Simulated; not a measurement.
# Glassy nearly rigid 77ZrO2-23SiO2 (mol %) at 1800 K (90 atoms), the geometry as built

90 atoms (23 Zr, 7 Si, 60 O) placed at random at 4.39 g/cm³, melted at 4000 K for 10 ps at fixed volume with the Morse and Coulomb pair potential with partial charges (Pedone, Malavasi, Menziani, Cormack and Segre, J. Phys. Chem. B 110, 11780 (2006)). Snapshot at the end of a hold of 10 ps at 1800 K and fixed volume.

Calculated values (Kohn-Sham DFT, HSE06, PAW (set soft_2), plane waves; cutoff 420 eV, Γ point, fermi-dirac smearing of 0.155 eV; density 4.39 g/cm³) for the geometry as built.

Cell vectors (Å):

```
10.716 0.000 0.000
0.000 10.716 0.000
0.000 0.000 10.716
```

Positions (Å):

```
1 Zr 1.991 8.765 3.560
2 Zr 0.132 3.630 4.386
3 Zr 2.725 7.118 6.926
4 Zr 4.924 8.408 4.501
5 Zr 1.345 1.156 2.435
6 Zr 7.194 7.835 6.827
7 Zr 4.830 7.885 9.116
8 Zr 10.507 5.362 7.673
9 Zr 10.292 9.348 8.052
10 Zr 10.144 9.319 0.797
11 Zr 7.152 10.549 9.242
12 Zr 4.270 5.921 1.759
13 Zr 4.864 10.574 1.214
14 Zr 4.936 1.259 6.516
15 Zr 9.051 1.928 7.090
16 Zr 2.422 10.677 8.815
17 Zr 9.320 7.850 4.207
18 Zr 5.515 2.627 9.073
19 Zr 0.859 6.099 1.490
20 Zr 7.101 7.936 0.883
21 Zr 10.647 2.609 10.182
22 Zr 8.790 5.136 1.442
23 Zr 7.703 10.429 3.968
24 Si 4.644 4.161 5.775
25 Si 2.810 5.122 9.515
26 Si 1.488 0.632 5.920
27 Si 7.471 5.647 9.183
28 Si 7.580 4.569 4.624
29 Si 3.892 2.775 3.285
30 Si 9.007 1.774 1.880
31 O 8.384 8.733 8.105
32 O 0.378 1.925 6.007
33 O 0.670 4.982 5.880
34 O 8.762 3.066 0.845
35 O 6.947 1.509 7.461
36 O 9.797 3.421 8.350
37 O 3.805 9.627 2.993
38 O 6.001 9.289 10.419
39 O 5.165 7.423 6.353
40 O 10.328 5.223 3.134
41 O 4.711 3.323 7.180
42 O 4.106 1.430 2.506
43 O 7.369 8.552 4.865
44 O 4.656 2.604 4.859
45 O 0.537 9.629 9.787
46 O 10.183 7.188 0.617
47 O 3.064 8.800 8.367
48 O 9.263 9.746 2.849
49 O 0.854 7.079 7.821
50 O 5.883 9.314 7.767
51 O 5.114 7.093 0.372
52 O 1.408 4.763 8.920
53 O 7.595 5.912 10.632
54 O 9.779 0.846 0.839
55 O 2.611 5.448 0.280
56 O 9.247 0.352 8.602
57 O 6.101 1.131 10.502
58 O 6.499 9.345 2.292
59 O 3.529 5.266 6.107
60 O 8.162 6.155 4.959
61 O 4.253 4.182 9.459
62 O 8.707 5.861 7.946
63 O 0.319 7.834 3.232
64 O 1.562 2.299 0.871
65 O 4.202 4.209 2.914
66 O 1.189 9.926 1.926
67 O 2.045 2.933 3.460
68 O 2.489 6.942 2.424
69 O 8.767 0.606 5.279
70 O 5.292 6.794 3.320
71 O 2.930 8.066 5.204
72 O 1.438 0.018 4.345
73 O 3.627 6.360 8.821
74 O 8.832 3.658 5.547
75 O 7.467 1.407 2.686
76 O 8.404 9.333 10.619
77 O 10.229 2.180 2.911
78 O 8.085 6.934 2.265
79 O 7.051 4.049 9.021
80 O 7.770 4.249 3.193
81 O 1.073 10.413 7.019
82 O 9.701 8.626 5.909
83 O 6.128 4.392 5.465
84 O 5.751 10.600 5.117
85 O 3.235 10.376 0.058
86 O 10.546 4.713 0.557
87 O 3.012 0.831 5.990
88 O 6.421 6.662 8.694
89 O 4.278 1.139 8.462
90 O 1.383 1.632 8.920
```

**Question.** What force acts on each atom, and what charge does it carry?

Columns: atom, q, fx, fy, fz (forces in eV/Å, q the Löwdin charge in e).

```
1 1.58 -0.527 2.233 -2.490
2 1.75 -0.108 1.485 2.198
3 1.72 0.386 -2.070 0.765
4 1.66 3.012 0.577 -0.844
5 1.66 -0.094 0.487 -1.356
6 1.68 -0.131 -0.265 -1.390
7 1.63 1.027 2.543 0.131
8 1.64 3.620 -2.241 -1.879
9 1.65 -1.589 -1.053 -1.817
10 1.64 1.819 0.610 2.445
11 1.66 0.274 -2.370 -1.336
12 1.71 -1.382 1.702 2.827
13 1.73 -0.850 -0.345 0.788
14 1.65 0.140 -1.627 -3.185
15 1.74 -0.373 -0.368 -3.392
16 1.63 1.066 2.471 3.038
17 1.55 -1.661 -2.016 0.062
18 1.64 -0.491 4.719 0.399
19 1.60 0.269 0.977 1.522
20 1.59 -0.679 1.357 2.147
21 1.75 3.092 -0.094 0.689
22 1.67 -0.751 -1.326 3.061
23 1.53 -1.304 3.028 -0.059
24 1.77 -1.839 -1.361 2.356
25 1.74 4.069 -3.035 -2.590
26 1.74 -2.229 4.260 -6.187
27 1.74 0.935 -6.358 -8.006
28 1.74 1.670 2.993 7.608
29 1.74 -2.624 -2.660 3.497
30 1.66 -5.084 1.327 2.077
31 -0.69 0.019 0.374 0.800
32 -0.83 0.464 -0.189 -0.599
33 -0.74 -1.244 -0.659 -0.176
34 -0.80 0.316 -0.464 0.044
35 -0.80 -0.251 -0.233 2.149
36 -0.76 0.427 -1.551 0.872
37 -0.76 0.306 -1.999 0.255
38 -0.72 -1.815 0.326 -1.020
39 -0.75 -0.062 0.858 -0.273
40 -0.76 1.047 -0.558 -1.489
41 -0.76 0.866 -2.286 -0.148
42 -0.80 -0.170 -0.326 -1.599
43 -0.71 -1.569 0.022 0.460
44 -0.74 -2.482 1.956 -1.904
45 -0.71 0.032 -0.417 -0.769
46 -0.73 0.849 1.083 0.512
47 -0.76 0.961 -1.383 -1.607
48 -0.78 -0.457 -1.772 -0.059
49 -0.76 0.448 1.622 -0.977
50 -0.76 1.445 0.278 2.068
51 -0.74 0.433 -0.312 0.315
52 -0.82 -0.966 -0.756 -0.773
53 -0.81 1.897 1.588 6.727
54 -0.82 1.387 -0.953 -1.635
55 -0.83 -0.597 1.565 5.350
56 -0.76 -0.627 1.800 -1.083
57 -0.77 0.261 -0.015 -0.914
58 -0.79 -1.377 -0.182 -1.251
59 -0.79 -0.179 0.608 -0.851
60 -0.85 -0.370 -0.715 0.716
61 -0.77 -1.484 -1.424 1.842
62 -0.73 -3.557 1.519 2.437
63 -0.69 -0.188 -1.149 -0.270
64 -0.70 -2.204 -0.293 -0.937
65 -0.81 1.302 3.417 -2.342
66 -0.73 -0.252 0.166 -0.586
67 -0.80 1.333 -0.684 1.274
68 -0.75 2.123 -0.771 -0.638
69 -0.73 -0.139 1.230 2.397
70 -0.69 -1.701 0.698 -1.031
71 -0.68 -0.005 0.579 -0.055
72 -0.81 -0.614 -0.255 0.793
73 -0.72 -1.562 0.871 -1.750
74 -0.83 -0.425 -0.573 -0.707
75 -0.80 3.891 -0.553 -1.695
76 -0.69 -0.673 -0.276 0.239
77 -0.78 0.297 -0.130 0.827
78 -0.71 0.428 0.115 -0.428
79 -0.83 -0.282 0.486 0.292
80 -0.84 0.327 -0.772 -6.378
81 -0.80 -1.970 -4.664 4.738
82 -0.74 1.197 -0.753 0.591
83 -0.81 4.877 2.061 -2.164
84 -0.83 -0.832 -0.326 0.150
85 -0.72 2.048 0.288 -0.161
86 -0.68 0.311 -1.718 -1.529
87 -0.80 2.980 0.580 1.970
88 -0.78 -1.920 3.026 -2.127
89 -0.72 -0.314 -1.427 -0.358
90 -0.71 -1.647 -0.161 1.385
```

The force components of 1.9 eV/Å r.m.s. hold both thermal displacement and the mismatch between the potential that made the cell and DFT. The network of bonds at the start is that of the classical potential that made the cell, and needn't be the one that DFT or experiment would give. Only the Γ point is sampled, in a cell whose shortest periodic width is 11 Å. The Löwdin charges lack the electrons that the projection spills, 0.049 e an atom on average.

The r.m.s. force component is 1.93 eV/Å; the longest force, 10.3 eV/Å, acts on Si27.

The run (SCF and DOS, HSE06, Zr23Si7O60, 90 atoms, k-mesh 1×1×1, cutoff 420 eV) took 7 min on 4 threads of Arm Neoverse V2, shared host.

[Logs are printed without paths, hosts, clocks, repeated set-up lines and the standing remarks that a program may print on its own settings, such as how far it seeks lower states.]

[Hosts, paths, dates, database ids (printed as entryN), source tags and the programs' standing remarks are cut or masked in the printed files.]
